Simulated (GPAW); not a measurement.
## BAs: plasmons and their dispersion

Wanted: the plasmon energy of BAs and how it moves with q.

Program: GPAW 26.7.0. Level of theory: DFT, PBE, plane-wave PAW (GPAW data sets), scalar-relativistic, RPA, finite momentum transfer. Results are calculated unless marked as measured.

**1. The starting structure**

Symmetry: F-43m, No. 216, cubic system. Conventional cell: a = 4.777 Å, b = 4.777 Å, c = 4.777 Å, α = 90.00°, β = 90.00°, γ = 90.00°. Nearest to As lie 4 B at 2.07 Å. B has 4 As at 2.07 Å nearest. Farther neighbours are not listed.

Structure file:

```xyz
2
Lattice="0.0000 2.3885 2.3885 2.3885 0.0000 2.3885 2.3885 2.3885 0.0000" Properties=species:S:1:pos:R:3 pbc="T T T"
As    3.5827    3.5827    3.5827
B     0.0000    0.0000    0.0000
```

**2. Loss at finite momentum**

At finite momentum transfer the loss function −Im 1/ε shows plasmons and single-particle transitions.

eels.py reads:

```python
import numpy as np
from gpaw.response.df import DielectricFunction

df = DielectricFunction('full.gpw', frequencies={'type': 'nonlinear', 'domega0': 0.03, 'omega2': 8},
                        ecut=50,
                        eta=0.15,
                        nbands=20,
                        txt='df.txt')
for i, q_c in enumerate([[0.0833333333, 0.0000000000, 0.0000000000], [0.1666666667, 0.0000000000, 0.0000000000], [0.2500000000, 0.0000000000, 0.0000000000], [0.3333333333, 0.0000000000, 0.0000000000], [0.4166666667, 0.0000000000, 0.0000000000]]):
    df.get_eels_spectrum(xc='RPA', q_c=np.array(q_c), filename=f'eels_{i}.csv')
```

The run is started by

```
$ OMP_NUM_THREADS=1 python eels.py
```

Numbers of over 12 decimals in the logs are rounded to 6 here.

The program printed:

```text
Using integrator: PointIntegrator
NonLinearFrequencyDescriptor(from 0.000 to 51.418 eV, 469 points)
Nonperiodic BCs:  [False False False]
Using integrator: PointIntegrator
NonLinearFrequencyDescriptor(from 0.000 to 51.418 eV, 469 points)
Nonperiodic BCs:  [False False False]

Calculating chi0 body with:
    Ground state adapter containing:
    Number of spins: 1
    Number of kpoints: 1728
    Number of irreducible kpoints: 72
    Number of completely occupied states: 4
    Number of partially occupied states: 4

    Linear response parametrization:
    q_c: [0.0833333333, 0.0, 0.0]
    Number of frequency points: 469
    Planewave cutoff: 50.0
    Number of bands: 20
    Number of planewaves: 18
    Broadening (eta): 0.15

Integrating chi0 body.

Symmetries of q_c:
    Direct symmetries (Uq -> q): 6
    Indirect symmetries (TUq -> q): 0
In total 6 allowed symmetries.

364 groups of equivalent kpoints. 78.935185% reduction.

Integral kind: spectral function
```

Elapsed: 20 s, on 1 thread of Intel Xeon Platinum 8488C (Sapphire Rapids), shared host; peak memory 0.2 GiB.

This step gave:

| Item | Value |
| --- | --- |
| centre of weight of the strongest loss peak in the window | 21.93 eV |

The loss function −Im 1/ε(q,E) has structure finer than the step of the table below, so its rows give means over 2 eV, whole bins alone (the curve runs from 0 to 26.8 eV). Peaks (eV: height): q = 0.19 Å⁻¹ 22.2: 3.85; q = 0.38 Å⁻¹ 21.8: 4.19; q = 0.57 Å⁻¹ 22.4: 3.97; q = 0.76 Å⁻¹ 22.2: 3.40; q = 0.95 Å⁻¹ 23.0: 2.30, 25.4: 2.32.

The momentum lies along (-0.58, 0.58, 0.58); shown as far as the bands summed reach, 27 eV. Loss function −Im 1/ε(q,E) against energy loss; means over each step:

```
energy loss (eV)  q = 0.19 Å⁻¹  q = 0.38 Å⁻¹  q = 0.57 Å⁻¹  q = 0.76 Å⁻¹  q = 0.95 Å⁻¹
               2       0.00244       0.00284       0.00285       0.00234       0.00183
               4        0.0191        0.0184        0.0176        0.0155        0.0128
               6        0.0458        0.0390        0.0365        0.0373        0.0368
               8        0.0872        0.0769        0.0656        0.0589        0.0581
              10         0.171         0.147         0.129         0.117         0.106
              12         0.270         0.288         0.265         0.225         0.186
              14         0.465         0.422         0.407         0.398         0.355
              16         0.799         0.709         0.601         0.502         0.425
              18          1.58          1.29         0.957         0.695         0.526
              20          2.47          2.15          1.71          1.28         0.948
              22          3.53          3.69          3.48          2.82          2.06
              24          2.28          2.33          2.52          2.58          2.14
```

**3. Results**

| Item | Value |
| --- | --- |
| centre of weight of the strongest loss peak in the window (loss at finite momentum, q = 0.19 per Å) | 21.9 eV |

At q = 0.19 Å⁻¹ the loss function has distinct maxima near 22.1 eV. Loss at finite momentum: the centre of weight of the main loss peak, taken over the points above half height, moves from 21.9 eV at q = 0.19 Å⁻¹ to 23.0 eV at 0.76 Å⁻¹. Heights and fine structure depend on the k-mesh and the broadening typed. The window ends at 27 eV, and stronger loss can lie above it. Excitons are missing, and the PBE gap shifts the onset of loss.

[Machine, clock and banner lines and Python warnings are left out of the logs.]

[Logs are printed without paths, hosts, clocks, repeated set-up lines and the standing remarks that a program may print on its own settings, such as how far it seeks lower states.]

[Hosts, paths, dates, database ids (printed as entryN), source tags and the programs' standing remarks are cut or masked in the printed files.]
